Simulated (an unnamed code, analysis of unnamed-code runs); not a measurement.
# Reproducing a measured hyperfine coupling: H centre (neutral interstitial F) in CaF2

Aim: the hyperfine coupling of the H centre (neutral interstitial F) in CaF2, to be set beside the measurement. Set-up: PBE0 on PBE structures, 96-site cell, PBE lattice, 420 eV, k: 2x2x2 shifted 0.5 0.5 0.5 then the zone centre alone. The model is a cell of 96 host atoms with 1 F put in. The isotropic coupling follows from the spin density at the nucleus, the nuclear g-factor and the total spin. Exact exchange opens the gap, stiffens bonds and lessens the self-interaction error, at many times the cost.

What was measured. 19F on the interstitial side, contact part, printed as 230 G: 644.6 MHz, by EPR (spin resonance) (quoted in “Geometry and charge distribution of H centres in the fluorite structure”, 1981, S Parker, K S Song, C R A Catlow and A M Stoneham, quoting earlier work (1974)). 19F on the lattice side, contact part, printed as 221 G: 619.4 MHz, by EPR (spin resonance) (quoted in “Geometry and charge distribution of H centres in the fluorite structure”, 1981, S Parker, K S Song, C R A Catlow and A M Stoneham, quoting earlier work (1974)). The runs below try to reproduce this.

Main program and level: unnamed code; plane-wave PAW DFT, PBE; relaxation of all atoms of a defect supercell.

## Step 1: Starting point

The cell holds 97 atoms: 32 Ca and 65 F. Its edges and angles: a = 11.021 Å, b = 11.021 Å, c = 11.021 Å, α = 90.0°, β = 90.0°, γ = 90.0°. It derives from CaF2 (space group Fm-3m). Nearest the centre at fractional (0.333, 0.333, 0.333): F97 at 0.81 Å, F12 at 1.16 Å, Ca16 at 2.25 Å, Ca50 at 2.25 Å, Ca27 at 2.25 Å, F7 at 2.38 Å, F6 at 2.38 Å, F8 at 2.38 Å.

The host's primitive cell comes from a first run (plane-wave PAW DFT, PBE; relaxation of the host's cell and atoms): vectors of 3.896, 3.896 and 3.896 Å. That is 13.94 Å³ an atom, 2.7 % over the diffraction cell's volume. The supercell is built on it.

## Step 2: Relaxation, charge 0

Every later number rests on the structure around the defect, so the atoms are relaxed at the host's lattice first.

relax/input.yaml reads:

```yaml
relax:
  f_tol: 0.02
  max_steps: 80
  escape_saddle: false
crystal:
  lattice:
    - [11.02087042, 0.0, 0.0]
    - [0.0, 11.02087042, 0.0]
    - [0.0, 0.0, 11.02087042]
  atoms:
    - { symbol: Ca, position: [0.0, 0.0, 0.0] }
    - { symbol: Ca, position: [0.0, 0.25, 0.25] }
    - { symbol: Ca, position: [0.25, 0.0, 0.25] }
    - { symbol: Ca, position: [0.25, 0.25, 0.0] }
    - { symbol: F, position: [0.125, 0.125, 0.125] }
    - { symbol: F, position: [0.125, 0.375, 0.375] }
    - { symbol: F, position: [0.375, 0.125, 0.375] }
    - { symbol: F, position: [0.375, 0.375, 0.125] }
    - { symbol: F, position: [0.125, 0.125, 0.375] }
    - { symbol: F, position: [0.125, 0.375, 0.125] }
    - { symbol: F, position: [0.375, 0.125, 0.125] }
    - { symbol: F, position: [0.393337935, 0.393337935, 0.393337935] }
[... 3 atom lines left out ...]
    - { symbol: Ca, position: [0.25, 0.25, 0.5] }
    - { symbol: F, position: [0.125, 0.125, 0.625] }
[... 2 atom lines left out ...]
    - { symbol: F, position: [0.375, 0.375, 0.625] }
[... 1 atom line left out ...]
    - { symbol: F, position: [0.125, 0.375, 0.625] }
    - { symbol: F, position: [0.375, 0.125, 0.625] }
    - { symbol: F, position: [0.375, 0.375, 0.875] }
[... 2 atom lines left out ...]
    - { symbol: Ca, position: [0.25, 0.5, 0.25] }
[... 1 atom line left out ...]
    - { symbol: F, position: [0.125, 0.625, 0.125] }
[... 1 atom line left out ...]
    - { symbol: F, position: [0.375, 0.625, 0.375] }
[... 1 atom line left out ...]
    - { symbol: F, position: [0.125, 0.625, 0.375] }
[... 1 atom line left out ...]
    - { symbol: F, position: [0.375, 0.625, 0.125] }
    - { symbol: F, position: [0.375, 0.875, 0.375] }
    - { symbol: Ca, position: [0.0, 0.5, 0.5] }
[... 1 atom line left out ...]
    - { symbol: Ca, position: [0.25, 0.5, 0.75] }
    - { symbol: Ca, position: [0.25, 0.75, 0.5] }
    - { symbol: F, position: [0.125, 0.625, 0.625] }
[... 5 atom lines left out ...]
    - { symbol: F, position: [0.375, 0.625, 0.625] }
[... 2 atom lines left out ...]
    - { symbol: Ca, position: [0.5, 0.25, 0.25] }
[... 2 atom lines left out ...]
    - { symbol: F, position: [0.625, 0.125, 0.125] }
    - { symbol: F, position: [0.625, 0.375, 0.375] }
[... 2 atom lines left out ...]
    - { symbol: F, position: [0.625, 0.125, 0.375] }
    - { symbol: F, position: [0.625, 0.375, 0.125] }
[... 1 atom line left out ...]
    - { symbol: F, position: [0.875, 0.375, 0.375] }
    - { symbol: Ca, position: [0.5, 0.0, 0.5] }
    - { symbol: Ca, position: [0.5, 0.25, 0.75] }
[... 1 atom line left out ...]
    - { symbol: Ca, position: [0.75, 0.25, 0.5] }
    - { symbol: F, position: [0.625, 0.125, 0.625] }
[... 4 atom lines left out ...]
    - { symbol: F, position: [0.625, 0.375, 0.625] }
[... 2 atom lines left out ...]
    - { symbol: Ca, position: [0.5, 0.5, 0.0] }
    - { symbol: Ca, position: [0.5, 0.75, 0.25] }
    - { symbol: Ca, position: [0.75, 0.5, 0.25] }
[... 5 atom lines left out ...]
    - { symbol: F, position: [0.625, 0.625, 0.375] }
[... 3 atom lines left out ...]
    - { symbol: Ca, position: [0.5, 0.5, 0.5] }
[... 11 atom lines left out ...]
    - { symbol: F, position: [0.290438, 0.290438, 0.290438] }
basis:
  ecutwfc: 420
  xc_grid: 2
hamiltonian:
  xc: pbe
kpoints:
  mp_grid: { grid: [2, 2, 2], shift: [0.5, 0.5, 0.5] }
magnetization:
  spin_polarized: true
  initial_magnetization: 1
  spin_locking: { lock_magnetization: hard }
scf:
  occupations: { method: fermi_dirac, width: 0.01 }
  max_iter: 120
output:
  forces: true
checkpoint:
  write: "../relax.run"
  compress: false
  write_wavefunctions: true
  write_every: 100000
```

Started as:

```bash
$ dft run input.yaml --threads 8 --pin off --max-ram 14131MiB --backend cpu --events-out ev --progress --plain --runs-dir out
```

Numbers of over 12 decimals in the logs are rounded to 6 here.

The program printed:

```text
[... repeated set-up lines and file paths are left out, and long positions are rounded to six places ...]
Engine: dft, aarch64-unknown-linux-gnu
Pseudopotentials: kind: paw
Pseudopotential: Ca, paw, valence charge 10, recommended cutoff 420 eV (normal), Ca.paw
Pseudopotential: F, paw, valence charge 7, recommended cutoff 420 eV (normal), F.paw
Functional definition: PBE
  parameter kappa = 0.804
  parameter beta = 0.066725
  exchange = pbe_x(kappa = kappa, mu = beta*pi^2/3)
  correlation = pbe_c(beta = beta)
Crystal: 97 atoms, lattice volume = 1338.590 Å³
Basis set: ecut = 420 eV, 26145 PW (Γ), exchange–correlation on 150×150×150 points (8 copies of the dense FFT grid, shifted against one another)
Bands: 485, of which v1, the nominal top of the filled ones, is band 388 counted from 1 (387 counted from 0)
Symmetry: 6 space group operations
Space group: R3m (ITA 160), of the structure as read, at distance tolerance 1.1e-4 Å
Magnetic group: BNS 160.65 (UNI 1295), of the structure as read, at distance tolerance 1.1e-4 Å
k-points: 2 of 8 (time reversal used)
Non-local potential: Ca, projectors of the file, l = 0: 3, l = 1: 2, l = 2: 2
Non-local potential: F, projectors of the file, l = 0: 2, l = 1: 2, l = 2: 1
PAW form: soft (Blöchl's): semilocal exchange-correlation on the pseudo side does not see the compensation charge
PAW one-centre angular grid: Ca, 110 points (default); XC on 64 Gauss nodes
PAW one-centre angular grid: F, 110 points (default); XC on 64 Gauss nodes
Initial density: superposition of atomic densities (chi_scale 0.1, normalization cell, long waves kept (reshape's long-wave potential 0.35 eV rms))
Starting moments: Σ|m| = 1 μB on 97 of 97 sites
Initial wavefunctions: pseudopotential atomic-orbital guess
Functional: x = pbe(κ = 0.804, μ = 0.219515), c = pbe(β = 0.066725)
SCF iter   1: F=—  HF=-110977.586538 eV  |F-HF|=—  |Δ(HF+E_count)|=         —  Δρ=8.24e-2 (↑7.94e-2 ↓8.24e-2)  dr2=3.55e2  dr2_m=8.72e-1  M=1.000 μB ∫|m|=1.090 μB  β_m=0.30  ethr=3.10e-3  ⟨swp⟩=10.0  Hψ=10788  notcnv=0  defer=28
preconditioner: auto → Resta (q_TF=auto, 2.491 Å⁻¹)  ε∞=11.8  [insulator: Δε(μ)=0.471 eV  Ē_g=6.113 eV  σ=0.010 eV  W_gap=1.00  n_scr=364 (ndim 8)  ℏωp=20.1 eV  f_vac=0.000  D(μ)=0.00/eV (n_scr^D=0)  ε∞_Penn≈11.8]
spin=Collinear: Resta preconditioning applied to the charge; magnetization (m = ρ↑ − ρ↓) channel mixes plain (no charge-response kernel on spin).
SCF iter   2: F=—  HF=-110905.565436 eV  |F-HF|=—  |Δ(HF+E_count)|=    7.20e1  Δρ=3.23e-2 (↑3.01e-2 ↓3.23e-2)  dr2=7.39e1  dr2_m=7.35e-1  M=1.000 μB ∫|m|=1.091 μB  β_m=0.39  ethr=3.10e-3  ⟨swp⟩=4.0  Hψ=3966  notcnv=0  defer=330
SCF iter   3: F=—  HF=-110885.544842 eV  |F-HF|=—  |Δ(HF+E_count)|=    2.00e1  Δρ=1.64e-2 (↑1.49e-2 ↓1.64e-2)  dr2=2.22e1  dr2_m=2.35e-1  M=1.000 μB ∫|m|=1.084 μB  β_m=0.63  ethr=3.10e-3  ⟨swp⟩=5.0  Hψ=3838  notcnv=0  defer=372
SCF iter   4: F=—  HF=-110877.828680 eV  |F-HF|=—  |Δ(HF+E_count)|=    7.72e0  Δρ=1.65e-2 (↑7.31e-3 ↓1.65e-2)  dr2=5.21e0  dr2_m=4.57e-1  M=1.000 μB ∫|m|=1.106 μB  β_m=0.59  ethr=2.86e-3  ⟨swp⟩=5.0  Hψ=3509  notcnv=0  defer=372
SCF iter   5: F=—  HF=-110877.330804 eV  |F-HF|=—  |Δ(HF+E_count)|=   4.98e-1  Δρ=5.27e-3 (↑4.11e-3 ↓5.27e-3)  dr2=1.06e0  dr2_m=1.96e-2  M=1.000 μB ∫|m|=1.091 μB  β_m=0.67  ethr=6.72e-4  ⟨swp⟩=5.8  Hψ=3727  notcnv=0  defer=367
SCF iter   6: F=—  HF=-110877.491779 eV  |F-HF|=—  |Δ(HF+E_count)|=   1.61e-1  Δρ=2.07e-3 (↑2.07e-3 ↓2.06e-3)  dr2=3.03e-1  dr2_m=2.03e-4  M=1.000 μB ∫|m|=1.091 μB  β_m=0.66  ethr=1.37e-4  ⟨swp⟩=6.5  Hψ=3756  notcnv=0  defer=366
SCF iter   7: F=—  HF=-110877.570335 eV  |F-HF|=—  |Δ(HF+E_count)|=   7.86e-2  Δρ=1.02e-3 (↑7.40e-4 ↓1.02e-3)  dr2=6.63e-2  dr2_m=1.51e-3  M=1.000 μB ∫|m|=1.088 μB  β_m=0.83  ethr=3.90e-5  ⟨swp⟩=5.5  Hψ=3090  notcnv=0  defer=378
SCF iter   8: F=—  HF=-110877.643664 eV  |F-HF|=—  |Δ(HF+E_count)|=   7.33e-2  Δρ=5.26e-4 (↑3.97e-4 ↓5.26e-4)  dr2=1.36e-2  dr2_m=2.13e-4  M=1.000 μB ∫|m|=1.086 μB  β_m=0.85  ethr=8.55e-6  ⟨swp⟩=6.0  Hψ=3754  notcnv=0  defer=378
SCF iter   9: F=—  HF=-110877.649090 eV  |F-HF|=—  |Δ(HF+E_count)|=   5.43e-3  Δρ=2.79e-4 (↑2.36e-4 ↓2.79e-4)  dr2=4.93e-3  dr2_m=1.84e-5  M=1.000 μB ∫|m|=1.086 μB  β_m=0.79  ethr=1.76e-6  ⟨swp⟩=5.5  Hψ=3080  notcnv=0  defer=378
SCF iter  10: F=—  HF=-110877.644604 eV  |F-HF|=—  |Δ(HF+E_count)|=   4.49e-3  Δρ=1.35e-4 (↑8.67e-5 ↓1.35e-4)  dr2=1.55e-3  dr2_m=3.44e-5  M=1.000 μB ∫|m|=1.086 μB  β_m=0.90  ethr=6.36e-7  ⟨swp⟩=5.0  Hψ=3433  notcnv=0  defer=370
SCF iter  11: F=—  HF=-110877.644226 eV  |F-HF|=—  |Δ(HF+E_count)|=   3.78e-4  Δρ=5.55e-5 (↑4.82e-5 ↓5.55e-5)  dr2=3.64e-4  dr2_m=1.98e-6  M=1.000 μB ∫|m|=1.087 μB  β_m=0.93  ethr=2.00e-7  ⟨swp⟩=5.2  Hψ=3005  notcnv=0  defer=375
SCF iter  12: F=—  HF=-110877.644205 eV  |F-HF|=—  |Δ(HF+E_count)|=   2.14e-5  Δρ=6.85e-5 (↑5.62e-5 ↓6.85e-5)  dr2=1.43e-4  dr2_m=3.51e-6  M=1.000 μB ∫|m|=1.087 μB  β_m=0.80  ethr=4.70e-8  ⟨swp⟩=3.8  Hψ=3395  notcnv=0  defer=369
SCF iter  13: F=—  HF=-110877.644202 eV  |F-HF|=—  |Δ(HF+E_count)|=   2.95e-6  Δρ=1.81e-5 (↑1.43e-5 ↓1.81e-5)  dr2=1.86e-5  dr2_m=7.10e-7  M=1.000 μB ∫|m|=1.087 μB  β_m=0.90  ethr=1.85e-8  ⟨swp⟩=3.0  Hψ=3198  notcnv=0  defer=369
SCF iter  14: F=-110877.644230 eV  HF=-110877.644232 eV  |F-HF|=2.25e-6  |Δ(HF+E_count)|=   3.07e-5  Δρ=9.61e-6 (↑8.40e-6 ↓9.61e-6)  dr2=3.52e-6  dr2_m=4.92e-8  M=1.000 μB ∫|m|=1.087 μB  ethr=1.29e-9  ⟨swp⟩=3.0  Hψ=4606  notcnv=0
SCF 1 converged in 14 iterations: F = -110877.644230 eV  dr2 = 3.52e-6
  greatest PAW one-centre occupation: 0.995 electrons in one spin orbital (limit 2), on the Ca atom at site 84 (counted from 0), in its partial waves of l = 0
relax step   1: F+E_penalty+E_count = -110877.64423018 eV  Δ(F+E_penalty+E_count) = +0.000e0 eV  max|allowed force component| = 1.319e0 eV/Å  Δτ_max = 0.0000 Å  (14 SCF iters, dr2 threshold 1.00e-5 eV, accepted)
[... the SCF cycles and remarks between the steps are left out from here to the last step ...]
relax step   2: F+E_penalty+E_count = -110878.16161148 eV  Δ(F+E_penalty+E_count) = -5.174e-1 eV  max|allowed force component| = 6.749e-1 eV/Å  Δτ_max = 0.1816 Å  (8 SCF iters, dr2 threshold 1.00e-4 eV, accepted)
relax step   3: F+E_penalty+E_count = -110878.38684896 eV  Δ(F+E_penalty+E_count) = -2.252e-1 eV  max|allowed force component| = 4.018e-1 eV/Å  Δτ_max = 0.2000 Å  (8 SCF iters, dr2 threshold 2.85e-5 eV, accepted)
relax step   4: F+E_penalty+E_count = -110878.46401799 eV  Δ(F+E_penalty+E_count) = -7.717e-2 eV  max|allowed force component| = 1.272e-1 eV/Å  Δτ_max = 0.1815 Å  (8 SCF iters, dr2 threshold 4.23e-5 eV, accepted)
relax step   5: F+E_penalty+E_count = -110878.48391499 eV  Δ(F+E_penalty+E_count) = -1.990e-2 eV  max|allowed force component| = 3.795e-2 eV/Å  Δτ_max = 0.0628 Å  (8 SCF iters, dr2 threshold 1.62e-6 eV, accepted)
relax step   6: F+E_penalty+E_count = -110878.43786370 eV  Δ(F+E_penalty+E_count) = +4.605e-2 eV  max|allowed force component| = 2.316e-1 eV/Å  Δτ_max = 0.0987 Å  (10 SCF iters, rejected (line search))
SCF iter   1: F=—  HF=-110878.534862 eV  |F-HF|=—  |Δ(HF+E_count)|=         —  Δρ=2.93e-3 (↑1.83e-3 ↓2.93e-3)  dr2=1.91e-1  dr2_m=1.94e-2  M=1.000 μB ∫|m|=1.092 μB  β_m=0.30  ethr=1.84e-4  ⟨swp⟩=7.0  Hψ=6104  notcnv=0  defer=327
SCF iter   2: F=—  HF=-110878.507653 eV  |F-HF|=—  |Δ(HF+E_count)|=   2.72e-2  Δρ=1.86e-3 (↑1.21e-3 ↓1.86e-3)  dr2=7.07e-2  dr2_m=8.29e-3  M=1.000 μB ∫|m|=1.092 μB  β_m=0.51  ethr=2.46e-5  ⟨swp⟩=2.0  Hψ=3412  notcnv=0  defer=372
SCF iter   3: F=—  HF=-110878.496672 eV  |F-HF|=—  |Δ(HF+E_count)|=   1.10e-2  Δρ=8.41e-4 (↑3.55e-4 ↓8.41e-4)  dr2=1.26e-2  dr2_m=1.53e-3  M=1.000 μB ∫|m|=1.092 μB  β_m=0.47  ethr=9.12e-6  ⟨swp⟩=3.5  Hψ=3026  notcnv=0  defer=372
SCF iter   4: F=—  HF=-110878.495302 eV  |F-HF|=—  |Δ(HF+E_count)|=   1.37e-3  Δρ=2.74e-4 (↑1.60e-4 ↓2.74e-4)  dr2=1.28e-3  dr2_m=1.37e-4  M=1.000 μB ∫|m|=1.092 μB  β_m=0.52  ethr=1.63e-6  ⟨swp⟩=2.0  Hψ=3004  notcnv=0  defer=372
SCF iter   5: F=—  HF=-110878.495268 eV  |F-HF|=—  |Δ(HF+E_count)|=   3.38e-5  Δρ=1.39e-4 (↑7.13e-5 ↓1.39e-4)  dr2=3.69e-4  dr2_m=3.29e-5  M=1.000 μB ∫|m|=1.092 μB  β_m=0.49  ethr=1.66e-7  ⟨swp⟩=2.0  Hψ=2992  notcnv=0  defer=372
SCF iter   6: F=—  HF=-110878.495244 eV  |F-HF|=—  |Δ(HF+E_count)|=   2.33e-5  Δρ=4.04e-5 (↑2.78e-5 ↓4.04e-5)  dr2=3.22e-5  dr2_m=2.69e-6  M=1.000 μB ∫|m|=1.092 μB  β_m=0.58  ethr=4.76e-8  ⟨swp⟩=2.0  Hψ=2992  notcnv=0  defer=372
SCF iter   7: F=—  HF=-110878.491066 eV  |F-HF|=—  |Δ(HF+E_count)|=   4.18e-3  Δρ=2.46e-5 (↑1.37e-5 ↓2.46e-5)  dr2=1.29e-5  dr2_m=1.20e-6  M=1.000 μB ∫|m|=1.092 μB  β_m=0.61  ethr=4.16e-9  ⟨swp⟩=2.0  Hψ=3351  notcnv=0  defer=372
SCF iter   8: F=—  HF=-110878.491070 eV  |F-HF|=—  |Δ(HF+E_count)|=   4.13e-6  Δρ=5.87e-6 (↑4.39e-6 ↓5.87e-6)  dr2=6.64e-7  dr2_m=4.84e-8  M=1.000 μB ∫|m|=1.092 μB  β_m=0.64  ethr=1.67e-9  ⟨swp⟩=2.0  Hψ=2990  notcnv=0  defer=372
SCF iter   9: F=—  HF=-110878.491071 eV  |F-HF|=—  |Δ(HF+E_count)|=   2.05e-7  Δρ=2.04e-6 (↑1.84e-6 ↓2.04e-6)  dr2=1.23e-7  dr2_m=5.69e-9  M=1.000 μB ∫|m|=1.092 μB  β_m=0.74  ethr=8.57e-11  ⟨swp⟩=2.0  Hψ=2994  notcnv=0  defer=372
SCF iter  10: F=-110878.491071 eV  HF=-110878.491071 eV  |F-HF|=1.34e-9  |Δ(HF+E_count)|=   1.36e-7  Δρ=1.18e-6 (↑1.04e-6 ↓1.18e-6)  dr2=4.15e-8  dr2_m=9.58e-10  M=1.000 μB ∫|m|=1.092 μB  ethr=1.29e-11  ⟨swp⟩=3.0  Hψ=4928  notcnv=0
SCF 7 converged in 10 iterations: F = -110878.491071 eV  dr2 = 4.15e-8
relax step   7: F+E_penalty+E_count = -110878.49107082 eV  Δ(F+E_penalty+E_count) = -7.156e-3 eV  max|allowed force component| = 1.643e-2 eV/Å  Δτ_max = 0.0423 Å  (10 SCF iters, accepted)
NSCF: frozen V_eff on 2 k-points
the band table was solved once a step of the walk had ended and its energy, with any forces and stress, was formed, with the checks that follow a solve (7676 applications of the Hamiltonian). They found nothing against the state; [...]
SCF converged after 10 iterations
Stability checked in part: among states of this total moment the steps that led to this state did not find it unstable. No probe was made; neither looks for a lower state of another moment (fixed_total_moment; see scf.lower_state_search)
Magnetization: 1.0000 μB (388.0000 up, 387.0000 down)
Absolute magnetization: 1.0941 μB (∫|ρ↑−ρ↓|, with the PAW one-centre terms)
Spin contamination: 0.0020 ħ² per cell (⟨S²⟩ above its minimum at these occupations)
Per-site moments (μB) at R_I (Å): [(0.000519779, 0.978892), (-0.00043952, 0.975176), (-0.00043952, 0.975176), [... 94 left out ...]
Free energy (F): -110878.491071 eV
Harris-Foulkes:  -110878.491071 eV  (|F-HF|=1.34e-9)
Internal energy: -110878.491071 eV  (E = F + TS)
E sigma→0 (E₀):  -110878.491071 eV
Fermi energy:    3.377214 (↑ 6.871762, ↓ 3.377199) eV
--- Per-component energies (eV) ---
  E_band       = -6164.588283
  E_kinetic    = 22384.142704
  E_local      = -58333.252617  (includes V_loc(G=0)·N_el)
  E_nonlocal   = 6795.125670
  E_hartree    = 20777.904918
  E_xc         = -9641.127144
  E_vxc        = -12206.434909  (∫ρ·V_xc dr)
  E_paw        = -40502.536778  (= ΣΔE_a)
  E_vpaw       = -6360.114642  (= ΣTr[D̂ρ^β])
  E_aug_tail   = 0.132925  (compensation charges beyond the density's cutoff)
  E_ewald      = -52358.880748
  E_smearing   = -0.000000  (= −TS)
  E_closure    = 0.000000  (closes the sum)
  Σ components = -110878.491071   (vs F -110878.491071, Δ=0.00e0)
--- Forces (eV/Å), atoms counted from 1 ---
  atom   1  Ca    -0.01082706    -0.01082706    -0.01082706
  atom   2  Ca    -0.00749347     0.00469650     0.00469650
  [... 3 atoms left out ...]
  atom   6  F      0.00026879    -0.00347706    -0.00347706
  atom   7  F     -0.00347706     0.00026879    -0.00347706
  atom   8  F     -0.00347706    -0.00347706     0.00026879
  [... 1 atom left out ...]
  atom  10  F     -0.00047427    -0.00214871    -0.00047427
  [... 1 atom left out ...]
  atom  12  F      0.01524003     0.01524003     0.01524003
  [... 3 atoms left out ...]
  atom  16  Ca     0.00360199     0.00360199     0.00257929
  [... 10 atoms left out ...]
  atom  27  Ca     0.00360199     0.00257929     0.00360199
  [... 22 atoms left out ...]
  atom  50  Ca     0.00257929     0.00360199     0.00360199
  [... 34 atoms left out ...]
  atom  85  Ca    -0.00498229    -0.00498229    -0.00498229
  [... 11 atoms left out ...]
  atom  97  F     -0.01417634    -0.01417634    -0.01417634
  max |Σ_I F_I| component: 2.51e-5 eV/Å
--- Band table (eV) ---
  k-point 0 ↑: bands = ["-33.1319", "-33.1251", "-33.1251", "-33.0806", [... 477 left out ...] "13.0586", "13.0646", "13.0646", "13.1343"]
  k-point 1 ↑: bands = ["-33.1319", "-33.1251", "-33.1251", "-33.0806", [... 477 left out ...] "13.0369", "13.0512", "13.0620", "13.1247"]
  [... further k-points left out ...]
--- Relaxed structure (7 steps of the walk, 6 accepted, 0 SCFs on fresh bases) ---
  F+E_penalty+E_count = -110878.49107082 eV   max|allowed force component| = 1.643e-2 eV/Å
  atoms:
    - { symbol: Ca, position: [0.001021, 0.001021, 0.001021] }
    - { symbol: Ca, position: [0.001729, 0.253350, 0.253350] }
    [... 3 atoms left out ...]
    - { symbol: F, position: [0.113939, 0.382622, 0.382622] }
    - { symbol: F, position: [0.382622, 0.113939, 0.382622] }
    - { symbol: F, position: [0.382622, 0.382622, 0.113939] }
    [... 1 atom left out ...]
    - { symbol: F, position: [0.119955, 0.381782, 0.119955] }
    [... 1 atom left out ...]
    - { symbol: F, position: [0.370236, 0.370236, 0.370236] }
    [... 3 atoms left out ...]
    - { symbol: Ca, position: [0.245323, 0.245323, 0.499563] }
    [... 10 atoms left out ...]
    - { symbol: Ca, position: [0.245323, 0.499563, 0.245323] }
    [... 22 atoms left out ...]
    - { symbol: Ca, position: [0.499563, 0.245323, 0.245323] }
    [... 34 atoms left out ...]
    - { symbol: Ca, position: [0.504297, 0.504297, 0.504297] }
    [... 11 atoms left out ...]
    - { symbol: F, position: [0.261147, 0.261147, 0.261147] }
```

Run time: 12 min. Hardware: 8 threads of Arm Neoverse V2, shared host; peak memory 10 GiB; 1.5 h of CPU time.

[end of part 1 of 2]

[Logs are printed without paths, hosts, clocks, repeated set-up lines and the standing remarks that a program may print on its own settings, such as how far it seeks lower states.]

[Hosts, paths, dates, database ids (printed as entryN), source tags and the programs' standing remarks are cut or masked in the printed files.]

[For some hosts the program warned that the k-mesh of the response run may be too coarse for force constants and the static dielectric constant; such warnings are not shown here.]
